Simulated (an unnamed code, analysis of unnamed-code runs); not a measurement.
# Na-H pair in ZnO: local vibrational mode against experiment

Aim: the local vibrational mode of the Na-H pair in ZnO, to be set beside the measurement. Set-up: HSE06, 32-site cell, PBE lattice, 420 eV, k: the zone centre alone, anharmonic cut. The model is a cell of 32 host atoms with Na put on another atom's site and H put in between. The frequencies come from force constants among the defect atom and its neighbours, with the masses of the isotopes named. Exact exchange opens the gap, stiffens bonds and lessens the self-interaction error, at many times the cost.

What was measured. O-H stretch, 1H: 3304 cm⁻¹ at 9 K, by FTIR absorption (“Critical increase in Na-doping facilitates acceptor band movements that yields ~180 meV shallow hole conduction in ZnO bulk crystals”, 2017, pmc:5341155). The calculation is set beside it at the end.

Method: plane-wave PAW DFT, HSE06; relaxation of all atoms of a defect supercell, in the unnamed code.

In doubt: the hybrid run may have settled on a false gap or state (step 2), so the values of those runs are not to be relied on.

## Step 1: The starting structure

The cell holds 33 atoms: 15 Zn, 16 O, 1 Na and 1 H. Cell: a = 6.559 Å, b = 6.559 Å, c = 10.587 Å, α = 90.0°, β = 90.0°, γ = 120.0°. It derives from ZnO (space group P6_3mc). Nearest the centre at fractional (0.333, 0.667, 0.642): O15 at 0.50 Å, H33 at 1.51 Å, Na14 at 1.51 Å, Zn13 at 2.21 Å, Zn29 at 2.21 Å, Zn5 at 2.21 Å, O12 at 2.86 Å, O28 at 2.86 Å.

The host's primitive cell comes from a first run (plane-wave PAW DFT, PBE; relaxation of the host's cell and atoms): vectors of 3.280, 3.280 and 5.293 Å. That is 12.33 Å³ an atom, 3.6 % over the diffraction cell's volume. The supercell is built on it.

## Step 2: Relaxation, charge 0

Every later number rests on the structure around the defect, so the atoms are relaxed at the host's lattice first.

relax/input.yaml reads:

```yaml
relax:
  f_tol: 0.01
  max_steps: 80
  random_displacement: { amplitude: 0.02, seed: 606 }
crystal:
  lattice:
    - [6.55903995, 0.0, 0.0]
    - [-3.27951997, 5.68029522, 0.0]
    - [0.0, 0.0, 10.58650209]
  atoms:
    - { symbol: Zn, position: [0.166666667, 0.333333333, 0.249983552] }
    - { symbol: Zn, position: [0.333333333, 0.166666667, -1.6448e-05] }
    - { symbol: O, position: [0.333333333, 0.166666667, 0.189521448] }
    - { symbol: O, position: [0.166666667, 0.333333333, 0.439521448] }
    - { symbol: Zn, position: [0.166666667, 0.333333333, 0.749983552] }
    - { symbol: Zn, position: [0.333333333, 0.166666667, 0.499983552] }
    - { symbol: O, position: [0.333333333, 0.166666667, 0.689521448] }
    - { symbol: O, position: [0.166666667, 0.333333333, 0.939521448] }
    - { symbol: Zn, position: [0.166666667, 0.833333333, 0.249983552] }
    - { symbol: Zn, position: [0.333333333, 0.666666667, -1.6448e-05] }
    - { symbol: O, position: [0.333333333, 0.666666667, 0.189521448] }
    - { symbol: O, position: [0.166666667, 0.833333333, 0.439521448] }
    - { symbol: Zn, position: [0.166666667, 0.833333333, 0.749983552] }
    - { symbol: Na, position: [0.333333333, 0.666666667, 0.499983552] }
    - { symbol: O, position: [0.333333333, 0.666666667, 0.689521448] }
    - { symbol: O, position: [0.166666667, 0.833333333, 0.939521448] }
    - { symbol: Zn, position: [0.666666667, 0.333333333, 0.249983552] }
    - { symbol: Zn, position: [0.833333333, 0.166666667, -1.6448e-05] }
    - { symbol: O, position: [0.833333333, 0.166666667, 0.189521448] }
    - { symbol: O, position: [0.666666667, 0.333333333, 0.439521448] }
    - { symbol: Zn, position: [0.666666667, 0.333333333, 0.749983552] }
    - { symbol: Zn, position: [0.833333333, 0.166666667, 0.499983552] }
    - { symbol: O, position: [0.833333333, 0.166666667, 0.689521448] }
    - { symbol: O, position: [0.666666667, 0.333333333, 0.939521448] }
    - { symbol: Zn, position: [0.666666667, 0.833333333, 0.249983552] }
    - { symbol: Zn, position: [0.833333333, 0.666666667, -1.6448e-05] }
    - { symbol: O, position: [0.833333333, 0.666666667, 0.189521448] }
    - { symbol: O, position: [0.666666667, 0.833333333, 0.439521448] }
    - { symbol: Zn, position: [0.666666667, 0.833333333, 0.749983552] }
    - { symbol: Zn, position: [0.833333333, 0.666666667, 0.499983552] }
    - { symbol: O, position: [0.833333333, 0.666666667, 0.689521448] }
    - { symbol: O, position: [0.666666667, 0.833333333, 0.939521448] }
    - { symbol: H, position: [0.333332998, 0.666667002, 0.784609448] }
basis:
  ecutwfc: 420
  xc_grid: 2
hamiltonian:
  xc: hse06
kpoints:
  mp_grid: { grid: [1, 1, 1] }
scf:
  occupations: { method: fermi_dirac, width: 0.01 }
  max_iter: 120
output:
  forces: true
checkpoint:
  write: "../relax.run"
  compress: false
  write_wavefunctions: true
  write_every: 100000
```

On the command line:

```sh
$ dft run input.yaml --threads 4 --pin off --max-ram 7536MiB --backend cpu --events-out ev --progress --plain --runs-dir out
```

Numbers of over 12 decimals in the logs are rounded to 6 here.

Output:

```text
[... repeated set-up lines and file paths are left out, and long positions are rounded to six places ...]
exact exchange: scf.exx.singularity resolves to wigner_seitz, which cuts the screened interaction at the faces of the exchange supercell's Wigner-Seitz cell, so that each pair interacts once, at the shortest of its separations (the periodic images that this [...]
Engine: dft, aarch64-unknown-linux-gnu
Pseudopotentials: kind: paw
Pseudopotential: Zn, paw, valence charge 12, recommended cutoff 420 eV (normal), Zn.paw
Pseudopotential: O, paw, valence charge 6, recommended cutoff 420 eV (normal), O.paw
Pseudopotential: Na, paw, valence charge 9, recommended cutoff 420 eV (normal), Na.paw
Pseudopotential: H, paw, valence charge 1, recommended cutoff 420 eV (normal), H.paw
Functional definition: HSE06
  parameter a = 0.25
  parameter omega = 0.11/bohr
  exchange = pbe_x - a*pbe_x_sr(omega) + a*exact_x_sr(omega)
  correlation = pbe_c
Crystal: 33 atoms, lattice volume = 394.424 Å³
Basis set: ecut = 420 eV, 7607 PW (Γ), exchange–correlation on 90×90×144 points (8 copies of the dense FFT grid, shifted against one another)
Bands: 176, of which v1, the nominal top of the filled ones, is band 143 counted from 1 (142 counted from 0)
Symmetry: 1 space group operations
k-points: 1
Non-local potential: Zn, projectors of the file, l = 0: 2, l = 1: 2, l = 2: 3, l = 3: 1
Non-local potential: O, projectors of the file, l = 0: 2, l = 1: 2, l = 2: 1
Non-local potential: Na, projectors of the file, l = 0: 3, l = 1: 2, l = 2: 1
Non-local potential: H, projectors of the file, l = 0: 2, l = 1: 1
PAW form: soft (Blöchl's): semilocal exchange-correlation on the pseudo side does not see the compensation charge
PAW frozen core: Zn, regenerated for the run's functional, and the local potential with it (the file was generated under x = pbe(κ = 0.804, μ = 0.219515), c = pbe(β = 0.066725))
PAW frozen core: O, regenerated for the run's functional, and the local potential with it (the file was generated under x = pbe(κ = 0.804, μ = 0.219515), c = pbe(β = 0.066725))
PAW frozen core: Na, regenerated for the run's functional, and the local potential with it (the file was generated under x = pbe(κ = 0.804, μ = 0.219515), c = pbe(β = 0.066725))
PAW one-centre angular grid: Zn, 590 points (default); XC on 64 Gauss nodes
PAW one-centre angular grid: O, 110 points (default); XC on 96 Gauss nodes
PAW one-centre angular grid: Na, 110 points (default); XC on 96 Gauss nodes
PAW one-centre angular grid: H, 110 points (default); XC on 64 Gauss nodes
Initial density: superposition of atomic densities (neutral atoms: chi_scale 0, normalization atom), corrected by the library's trained network
Initial wavefunctions: pseudopotential atomic-orbital guess
Functional: x = pbe(κ = 0.804, μ = 0.219515), c = pbe(β = 0.066725), warm-up for x = pbe(κ = 0.804, μ = 0.219515) + 0.25 (exact − pbe) at short range (hse, ω = 0.207870 Å⁻¹), c = pbe(β = 0.066725); [...]
SCF iter   1: F=—  HF=-60365.202021 eV  |F-HF|=—  |Δ(HF+E_count)|=         —  Δρ=1.39e-2  dr2=6.22e-1  ethr=1.77e-3  ⟨swp⟩=14.0  Hψ=818  notcnv=0
preconditioner: auto → none  [insulator: Δε(μ)=0.100 eV  Ē_g=12.667 eV  σ=0.010 eV  W_gap=0.99  n_scr=110 (ndim 8)  ℏωp=31.5 eV  f_vac=0.047  D(μ)=2.84/eV (n_scr^D=8)]
SCF iter   2: F=—  HF=-60365.462472 eV  |F-HF|=—  |Δ(HF+E_count)|=   2.60e-1  Δρ=3.41e-2  dr2=1.13e1  ethr=2.17e-4  ⟨swp⟩=6.0  Hψ=490  notcnv=0  recentre
SCF iter   3: F=—  HF=-60365.088539 eV  |F-HF|=—  |Δ(HF+E_count)|=   3.74e-1  Δρ=8.28e-3  dr2=2.13e-1  ethr=2.17e-4  ⟨swp⟩=6.0  Hψ=439  notcnv=0
SCF iter   4: F=—  HF=-60365.055329 eV  |F-HF|=—  |Δ(HF+E_count)|=   3.32e-2  Δρ=4.05e-3  dr2=4.24e-2  ethr=7.45e-5  ⟨swp⟩=3.0  Hψ=361  notcnv=0
SCF iter   5: F=—  HF=-60365.063676 eV  |F-HF|=—  |Δ(HF+E_count)|=   8.35e-3  Δρ=9.24e-3  dr2=8.42e-1  ethr=1.48e-5  ⟨swp⟩=6.0  Hψ=437  notcnv=0  recentre
SCF iter   6: F=—  HF=-60365.055467 eV  |F-HF|=—  |Δ(HF+E_count)|=   8.21e-3  Δρ=1.88e-3  dr2=2.95e-2  ethr=1.48e-5  ⟨swp⟩=4.0  Hψ=354  notcnv=0  defer=1
SCF iter   7: F=—  HF=-60365.055053 eV  |F-HF|=—  |Δ(HF+E_count)|=   4.14e-4  Δρ=8.35e-4  dr2=5.47e-3  ethr=1.03e-5  ⟨swp⟩=5.0  Hψ=351  notcnv=0
SCF iter   8: F=—  HF=-60365.055192 eV  |F-HF|=—  |Δ(HF+E_count)|=   1.39e-4  Δρ=4.56e-4  dr2=1.13e-3  ethr=1.91e-6  ⟨swp⟩=7.0  Hψ=389  notcnv=0
SCF iter   9: F=—  HF=-60365.055164 eV  |F-HF|=—  |Δ(HF+E_count)|=   2.76e-5  Δρ=3.75e-4  dr2=8.42e-4  ethr=3.97e-7  ⟨swp⟩=3.0  Hψ=329  notcnv=0
SCF iter  10: F=—  HF=-60365.055281 eV  |F-HF|=—  |Δ(HF+E_count)|=   1.17e-4  Δρ=3.98e-4  dr2=1.49e-3  ethr=2.94e-7  ⟨swp⟩=2.0  Hψ=320  notcnv=0
SCF iter  11: F=—  HF=-60365.055247 eV  |F-HF|=—  |Δ(HF+E_count)|=   3.38e-5  Δρ=2.19e-4  dr2=4.77e-4  ethr=2.94e-7  ⟨swp⟩=2.0  Hψ=326  notcnv=0
SCF iter  12: F=—  HF=-60365.055242 eV  |F-HF|=—  |Δ(HF+E_count)|=   5.71e-6  Δρ=1.43e-4  dr2=2.25e-4  ethr=1.67e-7  ⟨swp⟩=2.0  Hψ=320  notcnv=0
SCF iter  13: F=—  HF=-60365.055236 eV  |F-HF|=—  |Δ(HF+E_count)|=   5.78e-6  Δρ=5.15e-5  dr2=2.60e-5  ethr=7.88e-8  ⟨swp⟩=2.0  Hψ=328  notcnv=0
SCF iter  14: F=—  HF=-60365.055236 eV  |F-HF|=—  |Δ(HF+E_count)|=   7.01e-8  Δρ=2.15e-5  dr2=9.73e-6  ethr=9.10e-9  ⟨swp⟩=2.0  Hψ=321  notcnv=0
SCF iter  15: F=—  HF=-60365.055235 eV  |F-HF|=—  |Δ(HF+E_count)|=   3.63e-7  Δρ=1.32e-5  dr2=3.17e-6  ethr=3.40e-9  ⟨swp⟩=3.0  Hψ=322  notcnv=0
SCF iter  16: F=—  HF=-60365.055235 eV  |F-HF|=—  |Δ(HF+E_count)|=   1.79e-7  Δρ=1.35e-5  dr2=2.39e-6  ethr=1.11e-9  ⟨swp⟩=3.0  Hψ=339  notcnv=0
SCF iter  17: F=—  HF=-60365.055235 eV  |F-HF|=—  |Δ(HF+E_count)|=   1.90e-7  Δρ=9.64e-6  dr2=1.51e-6  ethr=8.37e-10  ⟨swp⟩=3.0  Hψ=322  notcnv=0
SCF iter  18: F=—  HF=-60365.055235 eV  |F-HF|=—  |Δ(HF+E_count)|=   1.34e-7  Δρ=5.29e-6  dr2=5.19e-7  ethr=5.29e-10  ⟨swp⟩=2.0  Hψ=320  notcnv=0
SCF iter  19: F=—  HF=-60365.055235 eV  |F-HF|=—  |Δ(HF+E_count)|=   6.17e-8  Δρ=4.41e-6  dr2=2.96e-7  ethr=1.82e-10  ⟨swp⟩=3.0  Hψ=334  notcnv=0
SCF iter  20: F=—  HF=-60365.055235 eV  |F-HF|=—  |Δ(HF+E_count)|=   3.26e-8  Δρ=2.20e-6  dr2=4.83e-8  ethr=1.04e-10  ⟨swp⟩=2.0  Hψ=320  notcnv=0
SCF iter  21: F=—  HF=-60365.055235 eV  |F-HF|=—  |Δ(HF+E_count)|=   6.31e-9  Δρ=1.51e-6  dr2=2.25e-8  ethr=1.69e-11  ⟨swp⟩=4.0  Hψ=422  notcnv=0
SCF iter  22: F=—  HF=-60365.055235 eV  |F-HF|=—  |Δ(HF+E_count)|=  6.48e-10  Δρ=1.14e-6  dr2=1.32e-8  ethr=7.88e-12  ⟨swp⟩=3.0  Hψ=338  notcnv=0
SCF iter  23: F=—  HF=-60365.055235 eV  |F-HF|=—  |Δ(HF+E_count)|=  9.97e-10  Δρ=5.03e-7  dr2=1.93e-9  ethr=4.63e-12  ⟨swp⟩=3.0  Hψ=339  notcnv=0
[...]
relax step   5: F+E_penalty+E_count = -60365.10547793 eV  Δ(F+E_penalty+E_count) = -3.107e-3 eV  max|allowed force component| = 4.105e-2 eV/Å  Δτ_max = 0.0133 Å  (19 SCF iters, dr2 threshold 3.52e-7 eV, accepted)
relax step   6: F+E_penalty+E_count = -60365.10597055 eV  Δ(F+E_penalty+E_count) = -4.926e-4 eV  max|allowed force component| = 9.641e-3 eV/Å  Δτ_max = 0.0053 Å  (18 SCF iters, dr2 threshold 1.05e-7 eV, accepted)
iter 1 solved again at ethr=1.00e-12 eV; its pass at ethr=1.00e-1 eV (dr2=1.29e-10 eV) is discarded
SCF iter   1: F=—  HF=-60365.105971 eV  |F-HF|=—  |Δ(HF+E_count)|=         —  Δρ=1.92e-7  dr2=1.14e-10  ethr=4.58e-12 (applied; sched 1.00e-12)  ⟨swp⟩=14.0  Hψ=614  notcnv=0
SCF iter   2: F=-60365.105971 eV  HF=-60365.105971 eV  |F-HF|=2.18e-11  |Δ(HF+E_count)|=  3.64e-11  Δρ=9.33e-8  dr2=3.41e-11  ethr=3.33e-12 (applied; sched 1.00e-12)  ⟨swp⟩=2.0  Hψ=319  notcnv=0
SCF 18 converged in 2 iterations: F = -60365.105971 eV  dr2 = 3.41e-11
  Residual-converged pass: ⟨swp⟩=2.0  Hψ=178  notcnv=0  max |occ|·‖R‖ = 6.3e-6 eV (tolerance 6.7e-6 eV)  dr2=3.38e-11  dr2_onsite=4.20e-12  max |Δocc| = 0.0e0
hybrid outer 1: dexx = +7.731e-12 eV, tail = 5.90e-11 eV
SCF iter   1: F=—  HF=-60365.105971 eV  |F-HF|=—  |Δ(HF+E_count)|=         —  Δρ=1.15e-7  dr2=3.89e-11  ethr=4.12e-12 (applied; sched 1.00e-12)  ⟨swp⟩=14.0  Hψ=394  notcnv=0
SCF iter   2: F=-60365.105971 eV  HF=-60365.105971 eV  |F-HF|=1.46e-11  |Δ(HF+E_count)|=  1.46e-11  Δρ=6.58e-8  dr2=1.37e-11  ethr=3.33e-12 (applied; sched 1.00e-12)  ⟨swp⟩=2.0  Hψ=319  notcnv=0
SCF 19 converged in 2 iterations: F = -60365.105971 eV  dr2 = 1.37e-11
  Residual-converged pass: ⟨swp⟩=3.0  Hψ=347  notcnv=0  max |occ|·‖R‖ = 2.8e-7 eV (tolerance 3.2e-7 eV)  dr2=1.62e-11  dr2_onsite=1.42e-12  max |Δocc| = 0.0e0
hybrid outer 2: dexx = +3.411e-12 eV, tail = 3.03e-11 eV, Δε = 4.07e-6 eV (about 1.75e-5 eV left of the loop's levels), ΔF = 1.88e-5 eV/Å (tail 7.75e-5)
relax step   7: F+E_penalty+E_count = -60365.10597055 eV  Δ(F+E_penalty+E_count) = -1.019e-10 eV  max|allowed force component| = 9.595e-3 eV/Å  Δτ_max = 0.0000 Å  (4 SCF iters, accepted)
hybrid SCF converged: 2 outer / 4 inner (+0 warm-up), last move |dexx| = 3.41e-12 eV, tail = 3.03e-11 eV
Stability not checked: this state was not tested for a lower state beside it, because the functional holds exact exchange (a hybrid, or Hartree-Fock), whose exchange loop this test does not read (fock_operator; see scf.lower_state_search)
Free energy (F): -60365.105971 eV
Harris-Foulkes:  -60365.105971 eV  (|F-HF|=1.46e-11)
Internal energy: -60365.105971 eV  (E = F + TS)
E sigma→0 (E₀):  -60365.105971 eV
Fermi energy:    6.917592 eV
--- Per-component energies (eV) ---
  E_band       = -401.848069
  E_kinetic    = 4920.965471
  E_local      = -32462.951411  (includes V_loc(G=0)·N_el)
  E_nonlocal   = 10228.227380
  E_hartree    = 13353.263651
  E_xc         = -2602.039961
  E_vxc        = -1852.763870  (∫ρ·V_xc dr)
  E_exx        = -986.000647  (= α·E_x^exact, valence–valence)
  E_paw        = -30014.926996  (= ΣΔE_a)
  E_vpaw       = -5969.884242  (= ΣTr[D̂ρ^β])
  E_aug_tail   = 0.032603  (compensation charges beyond the density's cutoff)
  E_ewald      = -22810.825593
  E_core_change = 9.149531  (= ΣΔE_core)
  E_smearing   = -0.000000  (= −TS)
  E_closure    = 0.000001  (closes the sum)
  Σ components = -60365.105971   (vs F -60365.105971, Δ=-7.28e-12)
--- Forces (eV/Å), atoms counted from 1 ---
  atom   1  Zn     0.00387934     0.00155936     0.00047944
  atom   2  Zn     0.00518247     0.00317344     0.00288361
  atom   3  O     -0.00494985    -0.00206363     0.00118471
  atom   4  O     -0.00193051     0.00058011    -0.00007572
  atom   5  Zn     0.00087136     0.00328790    -0.00721434
  atom   6  Zn     0.00059287     0.00087626     0.00309103
  atom   7  O      0.00002695    -0.00124179     0.00209734
  atom   8  O     -0.00234664    -0.00209268    -0.00088655
  atom   9  Zn     0.00103517     0.00154048    -0.00169213
  atom  10  Zn     0.00564846     0.00153915    -0.00311524
  atom  11  O     -0.00407996    -0.00261761     0.00303437
  atom  12  O      0.00153584    -0.00112583     0.00056986
  atom  13  Zn     0.00230198     0.00200199    -0.00339323
  atom  14  Na    -0.00160057     0.00245268    -0.00542333
  atom  15  O     -0.00378595    -0.00448996     0.00353527
  atom  16  O     -0.00508621    -0.00125908    -0.00268101
  atom  17  Zn     0.00198341     0.00174939     0.00192604
  atom  18  Zn     0.00045843     0.00495226     0.00382240
  atom  19  O     -0.00102324    -0.00489160    -0.00036880
  atom  20  O     -0.00421202     0.00047038    -0.00410037
  atom  21  Zn    -0.00192476     0.00054314     0.00095749
  atom  22  Zn     0.00578052    -0.00337424     0.00961631
  atom  23  O      0.00069290    -0.00167869    -0.00257777
  atom  24  O     -0.00244861    -0.00147496     0.00255108
  atom  25  Zn     0.00376730     0.00415814    -0.00038140
  atom  26  Zn     0.00581184    -0.00208314     0.00421736
  atom  27  O     -0.00193251     0.00136562     0.00025869
  atom  28  O     -0.00092510    -0.00173038    -0.00231337
  atom  29  Zn     0.00152043     0.00051380    -0.00089228
  atom  30  Zn     0.00012757     0.00157833     0.00677936
  atom  31  O     -0.00125655    -0.00037188    -0.00098463
  atom  32  O     -0.00500875    -0.00254831    -0.00492564
  atom  33  H      0.00129557     0.00070172    -0.00526886
  max |Σ_I F_I| component: 7.10e-4 eV/Å
--- Band table (eV) ---
  k-point 0: bands = ["-47.0646", "-17.3413", "-17.2915", "-17.2915", [... 152 left out ...] "14.3098", "14.3111", "14.4437", "14.7802"]
  guard bands above this table: 16 of the run's 176 bands. The solve was not asked for them (output.publish_guard_bands: true or output.eigenvalues: true publishes all)
--- Relaxed structure (7 steps of the walk, 7 accepted, 0 SCFs on fresh bases) ---
  F+E_penalty+E_count = -60365.10597055 eV   max|allowed force component| = 9.595e-3 eV/Å
  atoms:
    - { symbol: Zn, position: [0.164071, 0.327980, 0.252048] }
    - { symbol: Zn, position: [0.335981, 0.167479, 0.000359] }
    - { symbol: O, position: [0.335488, 0.167208, 0.183904] }
    - { symbol: O, position: [0.157147, 0.313803, 0.432927] }
    - { symbol: Zn, position: [0.151898, 0.303401, 0.750741] }
    - { symbol: Zn, position: [0.328416, 0.163745, 0.490189] }
    - { symbol: O, position: [0.333554, 0.166468, 0.683850] }
    - { symbol: O, position: [0.167654, 0.335197, 0.937088] }
    - { symbol: Zn, position: [0.164126, 0.835116, 0.252146] }
    - { symbol: Zn, position: [0.332687, 0.665897, 0.013530] }
    - { symbol: O, position: [0.333264, 0.666161, 0.193325] }
    - { symbol: O, position: [0.157150, 0.842323, 0.433035] }
    - { symbol: Zn, position: [0.151737, 0.847771, 0.750531] }
    - { symbol: Na, position: [0.333308, 0.666055, 0.503549] }
    - { symbol: O, position: [0.333710, 0.666566, 0.728563] }
    - { symbol: O, position: [0.167710, 0.831514, 0.936945] }
    - { symbol: Zn, position: [0.666453, 0.332788, 0.249323] }
    - { symbol: Zn, position: [0.831363, 0.167352, 0.000335] }
    - { symbol: O, position: [0.832049, 0.167269, 0.183908] }
    - { symbol: O, position: [0.666575, 0.332891, 0.436363] }
    - { symbol: Zn, position: [0.666613, 0.332893, 0.746459] }
    - { symbol: Zn, position: [0.835711, 0.164079, 0.490029] }
    - { symbol: O, position: [0.833436, 0.166802, 0.683782] }
    - { symbol: O, position: [0.666465, 0.332819, 0.932557] }
    - { symbol: Zn, position: [0.671100, 0.835078, 0.252189] }
    - { symbol: Zn, position: [0.831400, 0.663197, 0.000303] }
    - { symbol: O, position: [0.832063, 0.663934, 0.183891] }
    - { symbol: O, position: [0.685716, 0.842514, 0.433100] }
    - { symbol: Zn, position: [0.697014, 0.848180, 0.750256] }
    - { symbol: Zn, position: [0.835675, 0.670950, 0.490058] }
    - { symbol: O, position: [0.833257, 0.665851, 0.683745] }
    - { symbol: O, position: [0.663829, 0.831502, 0.936739] }
    - { symbol: H, position: [0.335009, 0.667616, 0.819441] }
```

Wall time 2.3 min (4 threads of Arm Neoverse V2, shared host); peak memory 0.94 GiB; 8.2 min of CPU time.

(Part 1 of 2 ends here.)

[Logs are printed without paths, hosts, clocks, repeated set-up lines and the standing remarks that a program may print on its own settings, such as how far it seeks lower states.]

[Hosts, paths, dates, database ids (printed as entryN), source tags and the programs' standing remarks are cut or masked in the printed files.]

[For some hosts the program warned that the k-mesh of the response run may be too coarse for force constants and the static dielectric constant; such warnings are not shown here.]
